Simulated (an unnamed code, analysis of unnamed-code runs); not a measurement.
# Does Sb_Cd go to the (011) surface of CdP2?, part 2 of 2

Question: does neutral Sb_Cd prefer the (011) surface of CdP2 or the inside, and by how much? The same defect is put at one site in each of several layers from the top towards the middle of one slab. Model: a cell of 48 host atoms with 1 Cd taken out and 1 Sb put in.

unnamed code; plane-wave PAW DFT, PBEsol; a slab with vacuum, neutral defects.

So far. Step 2 (The clean slab): On a dense mesh the slab's energy differs by 26 meV an atom, so the supercells take one more k-point along each vector. Step 3 (Does the supercell reconstruct?): Atoms end at most 1.67 Å from the small cell's positions: the larger cell lets the slab distort, and the defects are built on the new structure.

## 4. The defect, layer by layer (continued)

Level of this step: plane-wave PAW DFT, PBEsol, periodic cell with vacuum; relaxation of a neutral defect in a slab; PAW set soft_1 (unnamed code).

All relaxations:

| layer | depth (Å) | moment (μB) | outcome | structures computed | largest displacement from the input (Å) | time |
| --- | --- | --- | --- | --- | --- | --- |
| 1 | 1.05 | 1 | converged | 9 | 0.73 | 20 s |
| 2 | 1.73 | 1 | converged | 19 | 0.83 | 33 s |
| 3 | 3.29 | 1 | converged | 8 | 0.59 | 14 s |

The relaxation ends 33 meV an atom lower than the displaced start, with a largest force component of 0.021 eV/Å.

## 5. Energies and states

Single points on the relaxed structures give the energies, all at one sampling, and show where the defect's states lie.

Contents of layer1_M1.point.pbesol/input.yaml:

```yaml
crystal:
  lattice:
    - [10.395022, 0.0, 0.0]
    - [0.0, 11.327761, 0.0]
    - [0.0, 0.0, 22.0]
  atoms:
    - { symbol: Cd, position: [0.09444819, 0.86787023, 0.43287221] }
    - { symbol: Cd, position: [0.42075362, 0.0540052, 0.35166304] }
[... 14 atom lines left out ...]
    - { symbol: P, position: [0.41995751, 0.27920378, 0.69917307] }
[... 11 atom lines left out ...]
    - { symbol: Sb, position: [0.57846218, 0.06855837, 0.65552286] }
[... 11 atom lines left out ...]
    - { symbol: P, position: [0.74172999, 0.23630001, 0.66845771] }
    - { symbol: P, position: [0.51464982, 0.1310732, 0.54582761] }
[... 2 atom lines left out ...]
    - { symbol: P, position: [0.7048972, 0.8752226, 0.65647293] }
[... 1 atom line left out ...]
    - { symbol: P, position: [0.58396753, 0.3583912, 0.66006895] }
    - { symbol: P, position: [0.93602222, 0.96799029, 0.5100037] }
basis:
  ecutwfc: 420
  xc_grid: 2
hamiltonian:
  xc: pbesol
  pseudopotentials: { kind: paw, paw: { folder: soft_1 }, xc_functional: pbe }
kpoints:
  mp_grid: { grid: [2, 2, 1] }
magnetization:
  spin_polarized: true
  initial_magnetization: 1
  spin_locking: { lock_magnetization: hard }
scf:
  occupations: { method: fermi_dirac, width: 0.01 }
  max_iter: 100
output:
  forces: true
  eigenvalues: true
  eigenstates: { localisation: true }
  populations: true
  write_density: true
  write_potential: true
  volumetric_format: npy
checkpoint:
  write: "../layer1_M1.point.pbesol.run"
  compress: false
  write_wavefunctions: false
  write_every: 100000
```

Command:

```
> dft run input.yaml --threads 32 --pin off --max-ram 84787MiB --backend cuda --events-out ev --progress --plain --runs-dir out --max-vram 78GiB
```

The log of the run:

```text
[...]
Crystal: 48 atoms, lattice volume = 2590.551 Å³
Basis set: ecut = 420 eV, 50643 PW (Γ), exchange–correlation on 144×160×300 points (8 copies of the dense FFT grid, shifted against one another)
Bands: 286, of which v1, the nominal top of the filled ones, is band 238 counted from 1 (237 counted from 0)
[...]
SCF iter   2: F=—  HF=-152846.520838 eV  |F-HF|=—  |Δ(HF+E_count)|=    6.72e0  Δρ=8.19e-3 (↑8.19e-3 ↓8.15e-3)  dr2=1.01e1  dr2_m=1.55e-2  M=1.000 μB ∫|m|=1.010 μB  β_m=0.48  ethr=3.10e-3  ⟨swp⟩=3.5  H [...]
[...]
SCF iter   4: F=—  HF=-152843.610272 eV  |F-HF|=—  |Δ(HF+E_count)|=   7.64e-2  Δρ=2.50e-3 (↑2.50e-3 ↓1.44e-3)  dr2=2.71e0  dr2_m=1.52e-2  M=1.000 μB ∫|m|=1.044 μB  β_m=0.42  ethr=3.99e-4  ⟨swp⟩=3.2  H [...]
SCF iter   5: F=—  HF=-152843.486561 eV  |F-HF|=—  |Δ(HF+E_count)|=   1.24e-1  Δρ=9.61e-4 (↑9.61e-4 ↓8.55e-4)  dr2=1.67e-1  dr2_m=2.58e-3  M=1.000 μB ∫|m|=1.070 μB  β_m=0.41  ethr=3.99e-4  ⟨swp⟩=2.5   [...]
[...]
SCF 1 converged in 19 iterations: F = -152843.492215 eV  dr2 = 5.58e-10
[...]
SCF converged after 19 iterations
[...]
--- Löwdin populations: 48 sites ---
[...]
spilling = 0.010904 (of n_electrons = 475.000000)
[...]
```

Run time: 5.6 s. Hardware: 1 × NVIDIA GB200 with 32 threads of Arm Neoverse V2, shared host; peak memory 4.2 GiB.

States next to the filling edge at the first k-point, on the run's own zero (eigenstates.tsv). The participation number counts the atoms that a state is spread over, of 48; bands count from 0.

| spin | band | energy (eV) | occupation | participation | largest share on | share |
| --- | --- | --- | --- | --- | --- | --- |
| down | 231 | -0.257 | 1.00 | 28.7 | P9 | 0.09 |
| down | 232 | -0.056 | 1.00 | 22.1 | P23 | 0.11 |
| down | 233 | 0.086 | 1.00 | 15.8 | P21 | 0.14 |
| down | 234 | 0.139 | 1.00 | 19.0 | P14 | 0.13 |
| down | 235 | 0.233 | 1.00 | 14.3 | P10 | 0.18 |
| down | 236 | 0.362 | 1.00 | 24.5 | P17 | 0.09 |
| down | 237 | 0.809 | 0.00 | 11.9 | P38 | 0.18 |
| down | 238 | 0.898 | 0.00 | 17.8 | P11 | 0.11 |
| down | 239 | 1.048 | 0.00 | 14.7 | P11 | 0.13 |
| down | 240 | 1.084 | 0.00 | 15.4 | P20 | 0.12 |
| down | 241 | 1.171 | 0.00 | 11.1 | P17 | 0.18 |
| up | 232 | -0.071 | 1.00 | 23.0 | P23 | 0.11 |
| up | 233 | 0.064 | 1.00 | 15.4 | P21 | 0.14 |
| up | 234 | 0.124 | 1.00 | 18.9 | P14 | 0.13 |
| up | 235 | 0.218 | 1.00 | 14.3 | P10 | 0.17 |
| up | 236 | 0.326 | 1.00 | 22.9 | P17 | 0.09 |
| up | 237 | 0.558 | 0.99 | 8.0 | P44 | 0.26 |
| up | 238 | 0.827 | 0.00 | 10.2 | P35 | 0.20 |
| up | 239 | 0.969 | 0.00 | 10.6 | P11 | 0.20 |
| up | 240 | 1.029 | 0.00 | 11.7 | P20 | 0.18 |
| up | 241 | 1.135 | 0.00 | 9.3 | P17 | 0.23 |
| up | 242 | 1.418 | 0.00 | 8.7 | P34 | 0.23 |

Under PBEsol, periodic cell with vacuum at the first k-point of a 2×2×1 Γ-centred mesh, the highest filled state is spin up, spread over 8 of 48 atoms, and the lowest empty one, 0.25 eV above it, is spin down, spread over 12 of 48 atoms.

The largest moments in the atoms' spheres: P44 0.10, P45 0.10, P20 0.03, Cd8 0.02, P21 0.01, P42 0.01 μB.

Against the clean slab and Cd (hcp) and Sb (A7 rhombohedral):

| layer | depth (Å) | total moment (μB) | formation energy (eV) | against the deepest layer (eV) |
| --- | --- | --- | --- | --- |
| 1 | 1.05 | 1 | 0.13 | -0.80 |
| 2 | 1.73 | 1 | 0.82 | -0.11 |
| 3 | 3.29 | 1 | 0.93 | 0.00 |

## 6. What came out

| Quantity | Value |
| --- | --- |
| highest less deepest of the layers obtained (PBEsol) | -0.80 eV |
| layer of the lowest energy (PBEsol) | 1 |

Under PBEsol Sb_Cd is 0.80 eV lower in layer 1 than in layer 3, 3.3 Å down, so it segregates to the surface. At 600 K the Boltzmann factor between the best layer and the deepest is about 10^7 a site, entropy of vibration left out. The two deepest layers differ by 0.11 eV, so it has not levelled off: the slab is too thin, or the sites are unlike. The clean slab's gap at this sampling is 0.21 eV; it is small, so surface states can take up the defect's carriers. Limits: neutral states alone; one site a layer, which need not be the same crystallographic site in every layer, at most four layers; one defect on one side of the slab, 10.4 Å from its images and with no dipole correction; the deepest layer of so thin a slab is not yet bulk, and the thickness was not varied; the in-plane lattice is the database's, not relaxed here; no adsorbates, no temperature.

[Logs are printed without paths, hosts, clocks, repeated set-up lines and the standing remarks that a program may print on its own settings, such as how far it seeks lower states.]

[Hosts, paths, dates, database ids (printed as entryN), source tags and the programs' standing remarks are cut or masked in the printed files.]

[Maps of the electrostatic potential energy from the unnamed code leave out the sawtooth potential of an applied field or a dipole correction, so their vacuum need not be flat.]
